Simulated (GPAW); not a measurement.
A computed O K-edge spectrum of one site in a crystal of Fe, H and O, with its zero at a photon energy of about 524.7 eV (LDA puts this hole about 4 eV below PBE, itself good to a few eV). Method: GPAW, LDA + U, full core hole (charged cell) in a small cell, dipole transitions, broadening that rises with energy.

Energy from the lowest empty level; intensity scaled to a mean of 1 over the first 20 eV:

```csv
E (eV),intensity
-2.0,0.00
-1.5,0.00
-1.0,0.00
-0.5,0.08
0.0,0.53
0.5,1.03
1.0,1.14
1.5,1.47
2.0,1.09
2.5,0.37
3.0,0.04
3.5,0.04
4.0,0.12
4.5,0.23
5.0,0.34
5.5,0.44
6.0,0.68
6.5,1.10
7.0,1.51
7.5,1.78
8.0,1.93
8.5,2.13
9.0,2.35
9.5,2.44
10.0,2.34
10.5,2.07
11.0,1.78
11.5,1.54
12.0,1.36
12.5,1.18
13.0,0.99
13.5,0.83
14.0,0.73
14.5,0.68
15.0,0.66
15.5,0.65
16.0,0.64
16.5,0.61
17.0,0.56
17.5,0.52
18.0,0.50
18.5,0.48
19.0,0.49
19.5,0.49
20.0,0.51
20.5,0.52
21.0,0.52
21.5,0.52
22.0,0.50
22.5,0.48
23.0,0.47
23.5,0.47
24.0,0.49
24.5,0.52
25.0,0.57
25.5,0.61
26.0,0.65
26.5,0.70
27.0,0.74
27.5,0.79
28.0,0.85
28.5,0.92
29.0,0.98
29.5,1.04
30.0,1.09
30.5,1.12
31.0,1.13
31.5,1.13
32.0,1.11
```

**Question.** Which coordination does this site have?

A K edge sees empty p states; the first features are O p mixed into the empty d states of the Fe neighbours, and the broad ones above probably into the cations' higher empty bands. It is atom 5 of FeHO2 (P2_1), with 1 Fe at 1.99 Å, 1 Fe at 2.01 Å and 2 Fe at 2.08 Å (4-fold, site symmetry 1). Its main maxima below 24 eV lie at 1.5 eV (1.47) and 9.5 eV (2.44). A near-edge spectrum doesn't fix the structure by itself; it is matched against candidates. The hole lies in one spin channel, while the script sums the empty states of both and takes the lower zero; where the two channels are split, this blurs and shifts the curve. The crystal has 2 inequivalent O sites and not all are shown here, while a measurement adds them all. The spins start antiferromagnetically in a simple order, which needn't be the measured one; gap and edge can depend on it. The holes are only 5.0 Å apart, so the shape is probably not converged with cell size; no larger cell was run here. The mesh is coarse (0.44 Å⁻¹ between points), so small maxima may be mesh ripples. The structure is a computed Materials Project entry and may be a hypothetical form.

What the underlying runs cost (GPAW, LDA+U, spin-polarised, FeHO2, cutoff 500 eV), all on 4 MPI ranks of Intel Xeon Platinum 8375C at 2.90GHz (Ice Lake), shared host:

| run | atoms | k-mesh | spectrum's k-mesh | empty bands | core hole | wall time |
| --- | --- | --- | --- | --- | --- | --- |
| SCF | 8 | 6×4×3 | – | – | – | 34 s |
| core-level spectrum | 16 | 3×3×2 | 3×3×3 | 111 | FCH | 2.5 min |

[Banner, clock and machine lines of the logs are left out without a mark of their own.]

[Logs are printed without paths, hosts, clocks, repeated set-up lines and the standing remarks that a program may print on its own settings, such as how far it seeks lower states.]

[Hosts, paths, dates, database ids (printed as entryN), source tags and the programs' standing remarks are cut or masked in the printed files.]

[Lists of maxima count a maximum above −3 eV only where it reaches 4 % of the highest in the window and stands out from its surroundings by 2 % of it (1.5 % where it reaches 55 %); shoulders and weaker maxima are passed over, and of the rest the first, up to two pre-edge ones and the few strongest are named.]
